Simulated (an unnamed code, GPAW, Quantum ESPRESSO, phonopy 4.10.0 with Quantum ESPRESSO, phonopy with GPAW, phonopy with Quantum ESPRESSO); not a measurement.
**GaAs (F-43m): bases and programs for finite displacements**

Aim: the phonons of GaAs (F-43m) from the forces of several programs and bases.

Program: Quantum ESPRESSO 7.5. Level of theory: DFT LDA, scalar-relativistic, plane waves, JTH PAW pseudopotentials (first level). Results are calculated unless marked as measured.

### 1. The structure

Symmetry: F-43m, No. 216, cubic system. The conventional cell has a = 5.654 Å, b = 5.654 Å, c = 5.654 Å, α = 90.00°, β = 90.00°, γ = 90.00°. Ga has 4 As at 2.45 Å nearest. Nearest to As lie 4 Ga at 2.45 Å. Farther neighbours are not listed.

### 2. A first look

A cheap run with smearing and empty bands tells whether the crystal has a gap, which sets the smearing width and the k meshes later on.

This step: DFT LDA, scalar-relativistic, plane waves, PAW; PAW set soft_1 (unnamed code).

Contents of input.yaml:

```yaml
crystal:
  lattice:
    - [-2.82685, 0.0, 2.82685]
    - [0.0, 2.82685, 2.82685]
    - [-2.82685, 2.82685, 0.0]
  atoms:
    - { symbol: Ga, position: [0.0, 0.0, 0.0] }
    - { symbol: As, position: [0.25, 0.25, 0.25] }
kpoints:
  mp_grid: { grid: [6, 6, 6] }
hamiltonian:
  xc: lda
  pseudopotentials: { kind: paw, paw: { folder: soft_1 }, xc_functional: pbe }
scf:
  occupations: { method: gaussian, width: 0.1 }
output:
  forces: true
  stress: true
  eigenvalues: true
```

The run is started by

```console
> dft run input.yaml --threads 4 --pin off --max-ram 17408MiB --backend cpu --events-out ev --progress --plain --runs-dir out
```

Numbers of over 12 decimals in the logs are rounded to 6 here.

Log:

```text
Engine: dft, x86_64-unknown-linux-gnu
Pseudopotentials: kind: paw
Pseudopotential: Ga, paw, valence charge 13, recommended cutoff 420 eV (normal), soft_1/Ga.paw
Pseudopotential: As, paw, valence charge 15, recommended cutoff 420 eV (normal), soft_1/As.paw
Functional definition: SPW92
  exchange = slater_x
  correlation = pw_c
Crystal: 2 atoms, lattice volume = 45.179 Å³
Basis set: ecut = 420 eV, 893 PW (Γ)
Bands: 18, of which v1, the nominal top of the filled ones, is band 14 counted from 1 (13 counted from 0)
Symmetry: 24 space group operations
Space group: F-43m (ITA 216), of the structure as read, at distance tolerance 3.6e-5 Å
k-points: 16 of 216 (time reversal used)
Non-local potential: Ga, projectors of the file, l = 0: 2, l = 1: 2, l = 2: 3, l = 3: 1
Non-local potential: As, projectors of the file, l = 0: 2, l = 1: 2, l = 2: 3, l = 3: 1
[...]
E_ewald      = -2698.727786
  E_core_change = 3.803710  (= ΣΔE_core)
  E_smearing   = -0.000119  (= −TS)
  E_closure    = 0.000000  (closes the sum)
  Σ components = -8481.272157   (vs F -8481.272157, Δ=0.00e0)
--- Forces (eV/Å), atoms counted from 1 ---
  atom   1  Ga     0.00000000     0.00000000     0.00000000
  atom   2  As     0.00000000     0.00000000     0.00000000
  max |Σ_I F_I| component: 1.82e-17 eV/Å
--- Stress (GPa, compression-positive) ---
       -1.919890      -0.000000       0.000000
        0.000000      -1.919890       0.000000
        0.000000       0.000000      -1.919890
  P = ⅓ Tr σ = -1.9199 GPa (-19.199 kbar)
--- Band table (eV; the first three rows and the last of 16) ---
  k-point 0: bands = [... 10 lower, -5.1623, 7.6207, 7.6207, 7.6207, 7.9041, 11.3011, 11.3011, 11.3011]
  k-point 1: bands = [... 10 lower, -4.8430, 4.8371, 7.2377, 7.2377, 9.1027, 11.8485, 11.8485, 12.1902]
  k-point 2: bands = [... 10 lower, -4.0188, 2.1827, 6.6903, 6.6903, 8.6825, 12.2691, 12.2691, 14.7072]
  k-point 15: bands = [... 10 lower, -2.6272, 0.8790, 4.2549, 4.3958, 10.7922, 10.9825, 14.6285, 14.9362]
[key lines of the parts left out:]
SCF converged after 8 iterations
Free energy (F): -8481.272157 eV
Fermi energy:    7.778710 eV
```

Run time: 1.5 s. Hardware: 4 threads of Intel Xeon Platinum 8559C (Emerald Rapids), shared host; peak memory 0.36 GiB.

Numbers from this step:

| Property | Result |
| --- | --- |
| pressure | -1.920 GPa |
| volume per atom | 22.59 Å³ |
| gap on the k-mesh | 0.2834 eV |

A gap of 0.28 eV on this mesh is too small to trust, so smearing is kept; the start stands at -1.9 GPa.

### 3. Relaxing the cell, Quantum ESPRESSO LDA

A level has its own equilibrium cell, which is sought here; levels that aren't relaxed below take the first one's cell. Plane waves with JTH PAW potentials: the basis doesn't move with the atoms and converges with the cutoff.

This step: DFT LDA, scalar-relativistic, plane waves, JTH PAW pseudopotentials (Quantum ESPRESSO 7.5).

Contents of relax.py:

```python
import os
import numpy as np
from ase.io import read, write
from ase.calculators.espresso import Espresso, EspressoProfile
from ase.constraints import FixSymmetry
from ase.optimize import BFGS
from ase.filters import FrechetCellFilter

def calculator(label):
    return Espresso(profile=EspressoProfile(command='mpirun -n 4 pw.x -nk 4', pseudo_dir=os.path.abspath('pseudo')), directory=label,
                    pseudopotentials={'Ga': 'Ga.upf', 'As': 'As.upf'}, kpts=(10, 10, 10),
                    input_data=dict(ecutwfc=68.0, ecutrho=340.0, occupations='smearing', smearing='gaussian', degauss=0.002, conv_thr=1e-10,
                                    mixing_beta=0.7, electron_maxstep=200, tprnfor=True, tstress=True))

atoms = read('POSCAR')
atoms.set_constraint(FixSymmetry(atoms, symprec=1e-3))
atoms.calc = calculator('relax')
opt = BFGS(FrechetCellFilter(atoms), trajectory='relax.traj')
if not opt.run(fmax=0.002, steps=80):
    raise RuntimeError('relaxation not converged')
print('cell', atoms.cell.cellpar().round(4), 'volume per atom', round(atoms.get_volume() / len(atoms), 4))
```

Contents of POSCAR:

```
Ga As
 1.0000000000000000
    -2.8268499999999999    0.0000000000000000    2.8268499999999999
     0.0000000000000000    2.8268499999999999    2.8268499999999999
    -2.8268499999999999    2.8268499999999999    0.0000000000000000
 Ga  As 
   1   1
Direct
 -0.0000000000000000  0.0000000000000000 -0.0000000000000000
  0.2500000000000000  0.2500000000000000  0.2499999999999999
```

The run is started by

```console
> python relax.py
```

Log:

```text
[clock times left out]
Step          Energy          fmax
BFGS:    0    -8479.139882        0.269796
BFGS:    1    -8479.142589        0.214543
BFGS:    2    -8479.146932        0.008328
BFGS:    3    -8479.146955        0.000202
cell [ 3.9614  3.9614  3.9614 60.     60.     60.    ] volume per atom 21.9792
```

Relaxation path:

```
step  energy less that of the first step (eV)  volume (Å³)
   1                                   0.0000        45.18
   2                                  -0.0027        44.92
   3                                  -0.0071        43.92
   4                                  -0.0071        43.96
```

```
conventional cell, symmetrised  before  after  change
                         a (Å)   5.654  5.602  -0.9 %
                         b (Å)   5.654  5.602  -0.9 %
                         c (Å)   5.654  5.602  -0.9 %
              volume (Å³/atom)   22.59  21.98  -2.7 %
```

The relaxed structure:

```cif
data_structure
_symmetry_space_group_name_H-M 'P 1'
_symmetry_Int_Tables_number 1
_cell_length_a 3.9614
_cell_length_b 3.9614
_cell_length_c 3.9614
_cell_angle_alpha 60.000
_cell_angle_beta 60.000
_cell_angle_gamma 60.000
_cell_volume 43.96
loop_
_atom_site_label
_atom_site_type_symbol
_atom_site_fract_x
_atom_site_fract_y
_atom_site_fract_z
_atom_site_occupancy
Ga1 Ga 0.00000 0.00000 0.00000 1
As2 As 0.25000 0.25000 0.25000 1
```

Numbers from this step:

```
volume per atom : 21.98 Å³
```

The cutoff is raised for this step, since the stress converges more slowly than the forces and a low one would shrink the cell.

### 4. Forces on displaced supercells, Quantum ESPRESSO LDA (own cell)

Moving one atom of a 2×2×2 supercell by 0.01 Å and reading all forces gives a row of force constants; symmetry keeps the number of cells small.

Contents of forces.py:

```python
import os
import numpy as np
from ase.io import read, write
from ase.calculators.espresso import Espresso, EspressoProfile
from glob import glob

def calculator(label):
    return Espresso(profile=EspressoProfile(command='mpirun -n 4 pw.x -nk 4', pseudo_dir=os.path.abspath('pseudo')), directory=label,
                    pseudopotentials={'Ga': 'Ga.upf', 'As': 'As.upf'}, kpts=(5, 5, 5),
                    input_data=dict(ecutwfc=50.0, ecutrho=250.0, occupations='smearing', smearing='gaussian', degauss=0.002, conv_thr=1e-10,
                                    mixing_beta=0.7, electron_maxstep=200, tprnfor=True, tstress=False))

forces = []
for name in sorted(glob('POSCAR-*')):
    atoms = read(name, format='vasp')
    atoms.calc = calculator(name.replace('POSCAR', 'disp'))
    forces.append(atoms.get_forces())
    print(name, 'energy', round(atoms.get_potential_energy(), 6), 'eV  largest force', round(float(abs(forces[-1]).max()), 5), 'eV/A', flush=True)
np.save('forces.npy', np.array(forces))
```

Contents of POSCAR:

```
Ga As
 1.0000000000000000
    -2.8011573000000003    0.0000000000000000    2.8011572999999994
     0.0000000000000000    2.8011572999999976    2.8011572999999990
    -2.8011573000000003    2.8011572999999976    0.0000000000000000
 Ga  As 
   1   1
Direct
 -0.0000000000000000  0.0000000000000000  0.0000000000000000
  0.2500000000000000  0.2500000000000000  0.2500000000000000
```

Contents of displace.py:

```python
import phonopy
from phonopy.interface.calculator import read_crystal_structure, write_supercells_with_displacements

cell, info = read_crystal_structure('POSCAR', interface_mode='vasp')
ph = phonopy.Phonopy(cell, supercell_matrix=[2, 2, 2], primitive_matrix='P')
ph.generate_displacements(distance=0.01)
write_supercells_with_displacements('vasp', ph.supercell, ph.supercells_with_displacements)
ph.save('phonopy_disp.yaml')
print(len(ph.supercells_with_displacements), 'displaced supercells of', len(ph.supercell), 'atoms')
```

The run is started by

```console
> python displace.py
> python forces.py
```

Log:

```text
POSCAR-001 energy -67833.130553 eV  largest force 0.07202 eV/A
POSCAR-002 energy -67833.130503 eV  largest force 0.07903 eV/A
```

The largest force components lie between 0.072 and 0.079 eV/Å. The forces are taken at 50 Ry, well under the cutoff of the relaxation, so they carry a larger basis error.

### 5. From forces to phonons, Quantum ESPRESSO LDA (own cell)

Forces over shifts give the constants, symmetry fills in the rest, and the drift of the forces is removed so that the acoustic modes vanish at Γ. Only wavevectors that fit the supercell are exact.

Contents of phonons.py:

```python
import numpy as np
import phonopy

ph = phonopy.load('phonopy_disp.yaml', produce_fc=False, is_nac=False)
f = np.load('forces.npy')
ph.forces = f - f.mean(axis=1, keepdims=True)
ph.produce_force_constants()
ph.symmetrize_force_constants()
ph.run_mesh([2, 2, 2], is_gamma_center=True)
for q, w, x in zip(ph.mesh.qpoints, ph.mesh.weights, ph.mesh.frequencies):
    print('q', np.round(q, 4), 'weight', w, 'THz', np.round(x, 3))
ph.run_mesh([15, 15, 15], is_gamma_center=True)
ph.run_thermal_properties(temperatures=[100, 300], cutoff_frequency=0.05)
for t, F, S, C in zip(*ph.thermal_properties.thermal_properties):
    print(f'T {t:.0f} K  F {F:.3f} kJ/mol  S {S:.3f} J/K/mol  Cv {C:.3f} J/K/mol')
```

The run is started by

```console
> python phonons.py
```

Log:

```text
q [0. 0. 0.] weight 1 THz [-0.     0.     0.     8.065  8.065  8.065]
q [-0.5  0.   0. ] weight 4 THz [1.78  1.78  6.164 7.179 7.85  7.85 ]
q [-0.5 -0.5  0. ] weight 3 THz [2.255 2.255 6.636 7.083 7.607 7.607]
T 100 K  F 5.616 kJ/mol  S 22.880 J/K/mol  Cv 29.006 J/K/mol
T 300 K  F -3.764 kJ/mol  S 66.182 J/K/mol  Cv 46.287 J/K/mol
```

Numbers from this step:

```yaml
share_of_modes_beyond_3i_cm_minus1_on_the_dense_interpolated_mesh: 0
mean_frequency: 182.1 cm⁻¹
debye_temperature_second_moment: 372 K
logarithmic_mean_frequency: 156.1 cm⁻¹
lowest_frequency_on_the_path: 0 cm⁻¹
highest_optical_zone_centre_mode_no_lo_to_term: 269.0 cm⁻¹
lowest_optical_zone_centre_mode: 269.0 cm⁻¹
lowest_mode_on_the_q_mesh_acoustic_ones_at_the_zone_centre_apart: 59.37 cm⁻¹
zero_point_energy_per_atom: 33.87 meV
heat_capacity_at_300_k: 23.15 J/(mol atoms K)
vibrational_entropy_at_300_k: 33.11 J/(mol atoms K)
```

No LO-TO term; unit eigenvectors of the mass-weighted matrix. The modes at Γ (shares of kinetic energy by element, %):

```
mode  frequency (cm⁻¹)  symmetry  Ga %  As %
   1               0.0        T2    48    52
   2               0.0        T2    48    52
   3               0.0        T2    48    52
   4             269.0        T2    52    48
   5             269.0        T2    52    48
   6             269.0        T2    52    48
```

Displacements in mode 4 (269.0 cm⁻¹), the largest set to 1:
```
Ga1  0.00  1.00  0.46
As2  0.00 -0.93 -0.43
```

Frequencies (cm⁻¹) at each irreducible wavevector; negative means imaginary. Frequencies by wavevector:

```
q (fractions)  star  mode 1  mode 2  mode 3  mode 4  mode 5  mode 6
        0 0 0     1       0       0       0     269     269     269
     -0.5 0 0     4   59.37   59.37   205.6   239.5   261.9   261.9
  -0.5 -0.5 0     3   75.21   75.21   221.3   236.3   253.7   253.7
```

Phonopy, no LO-TO term. Phonon branches along the path, in cm⁻¹:

```
    point  branch 1  branch 2  branch 3  branch 4  branch 5  branch 6
        Γ         0         0         0       269       269       269
  halfway        55        55       136       262       262       266
        X        75        75       221       236       254       254
  halfway        74        92       218       229       254       259
        U        71       119       206       221       256       265
jump to K        71       119       206       221       256       265
  halfway        45        79       138       259       264       266
        Γ         0         0         0       269       269       269
  halfway        41        41       127       264       266       266
        L        59        59       206       240       262       262
  halfway        69       106       197       229       260       266
        W        95       114       210       210       259       264
  halfway        85        95       216       223       256       260
        X        75        75       221       236       254       254
```

The phonon branches as a text plot (rows in cm⁻¹):

```
    263 |*********      ***************************************
    252 |         **********   *              ***            ****
    241 |           **       **                  ****           *
    230 |             ***   *                        **       **
    219 |           ********                           ***  *****
    207 |          *     *                       ****     ***
    196 |                 **                    *    *****
    185 |         *         *
    174 |        *           *                 *
    163 |                     *               *
    151 |       *              *
    140 |      *                *            *
    129 |                 ***               *
    118 |     *          *   *   *                     *****
    107 |               *     *            *          *     *
     95 |    *                 *  *                  *    *****
     84 |             **        *         *             **   ***
     73 |   *     **********       *               ** **       **
     62 |       **          ***  *       *      ******
     50 |  *  **               *  * *        ***
     39 |    *                  ** *    *  **
     28 | * *                     *****   *
     17 |  *                        *** **
      6 |**                          ***
         Γ           X  U|K            Γ         L        W     X
```

The phonon density of states has structure finer than the step of the table below, so its rows give means over 10 cm⁻¹, whole bins alone (the curve runs from -10 to 287 cm⁻¹). Peaks (cm⁻¹: height): As 61.0: 0.0204, 264.7: 0.105; Ga 70.4: 0.0229, 264.7: 0.107.

Phonopy on the run's constants, 17x17x17 mesh, Gaussian sigma 2.1 cm-1. Table of phonon density of states by wavenumber; means over each step; values in 1/cm⁻¹/cell:

```
wavenumber (cm⁻¹)       As       Ga
                0   3.2e-5   3.0e-5
               10   2.9e-4   2.7e-4
               20  0.00108  0.00102
               30  0.00253  0.00242
               40  0.00455  0.00446
               50  0.00883  0.00894
               60   0.0183   0.0194
               70   0.0194   0.0219
               80   0.0128   0.0148
               90  0.00885  0.00993
              100  0.00802  0.00846
              110  0.00852  0.00875
              120  0.00753  0.00753
              130  0.00204  0.00191
              140  0.00203  0.00182
              150  0.00272  0.00246
              160  0.00353  0.00317
              170  0.00463  0.00416
              180  0.00650  0.00589
              190   0.0106  0.00981
              200   0.0116   0.0101
              210  0.00492  0.00260
              220  0.00639  0.00608
              230   0.0104   0.0119
              240   0.0104   0.0117
              250   0.0136   0.0133
              260   0.0766   0.0728
              270   0.0331   0.0342
              280   1.5e-5   1.6e-5
```

Harmonic thermodynamic functions per atom, summed by phonopy over a mesh off the zone centre; melting is ignored. Thermodynamic functions:

```
T (K)  F_vib (meV/atom)  S (J/mol-atom/K)  C_V (J/mol-atom/K)
    0             33.87                 0                   0
   50             33.13             4.198               6.927
  100             29.09             11.45               14.51
  200             10.33             24.07               21.21
  300            -19.55             33.11               23.15
  400            -57.52             39.88                23.9
  500            -101.8             45.26               24.27
  600              -151             49.71               24.47
  700            -204.6             53.49               24.59
  800            -261.7             56.78               24.68
  900            -322.1             59.69               24.73
 1000            -385.4              62.3               24.77
```

The lowest mode on the 2×2×2 mesh, acoustic ones at Γ apart, lies at 59 cm⁻¹.

### 6. The level's own cell, GPAW LDA

A level has its own equilibrium cell, which is sought here; levels that aren't relaxed below take the first one's cell. Plane waves don't move with the atoms and converge with the cutoff; the PAW setups add fixed atomic parts.

This step: DFT LDA, scalar-relativistic, plane waves, GPAW PAW setups (GPAW 26.7.0).

Contents of relax.py:

```python
import os
import numpy as np
from ase.io import read, write
from gpaw import GPAW, PW, FermiDirac
from ase.constraints import FixSymmetry
from ase.optimize import BFGS
from ase.filters import FrechetCellFilter

def calculator(label):
    return GPAW(mode=PW(650), xc='LDA', kpts={'size': (10, 10, 10), 'gamma': True}, occupations=FermiDirac(0.01),
                convergence={'forces': 1e-4, 'density': 1e-7}, maxiter=200, txt=label + '.txt')

atoms = read('POSCAR')
atoms.set_constraint(FixSymmetry(atoms, symprec=1e-3))
atoms.calc = calculator('relax')
opt = BFGS(FrechetCellFilter(atoms), trajectory='relax.traj')
if not opt.run(fmax=0.002, steps=80):
    raise RuntimeError('relaxation not converged')
print('cell', atoms.cell.cellpar().round(4), 'volume per atom', round(atoms.get_volume() / len(atoms), 4))
```

POSCAR is that of step 4.

The run is started by

```console
> mpirun -n 4 gpaw python relax.py
```

Log:

```text
[clock times left out]
Step          Energy          fmax
BFGS:    0       -9.612994        0.172003
BFGS:    1       -9.614120        0.131417
BFGS:    2       -9.615736        0.002739
BFGS:    3       -9.615737        0.000045
cell [ 3.9825  3.9825  3.9825 60.     60.     60.    ] volume per atom 22.3309
cell [ 3.9825  3.9825  3.9825 60.     60.     60.    ] volume per atom 22.3309
cell [ 3.9825  3.9825  3.9825 60.     60.     60.    ] volume per atom 22.3309
cell [ 3.9825  3.9825  3.9825 60.     60.     60.    ] volume per atom 22.3309
```

The steps of the relaxation:

```
step  energy less that of the first step (eV)  volume (Å³)
   1                                   0.0000        43.96
   2                                  -0.0011        44.12
   3                                  -0.0027        44.65
   4                                  -0.0027        44.66
```

```
conventional cell, symmetrised  before  after  change
                         a (Å)   5.602  5.632  +0.5 %
                         b (Å)   5.602  5.632  +0.5 %
                         c (Å)   5.602  5.632  +0.5 %
              volume (Å³/atom)   21.98  22.33  +1.6 %
```

The relaxed structure:

```xyz
2
Lattice="-2.8160 0.0000 2.8160 0.0000 2.8160 2.8160 -2.8160 2.8160 0.0000" Properties=species:S:1:pos:R:3 pbc="T T T"
Ga    0.0000    0.0000    0.0000
As   -1.4080    1.4080    1.4080
```

Numbers from this step:

| Property | Result |
| --- | --- |
| volume per atom | 22.33 Å³ |

Its volume is 1.6 % above that of the first level. The cutoff is raised for this step, since the stress converges more slowly than the forces and a low one would shrink the cell.

(Continued in part 2 of 2.)

[Host names and launcher messages were left out of these logs when they were recorded.]

[Logs are printed without paths, hosts, clocks, repeated set-up lines and the standing remarks that a program may print on its own settings, such as how far it seeks lower states.]

[Hosts, paths, dates, database ids (printed as entryN), source tags and the programs' standing remarks are cut or masked in the printed files.]
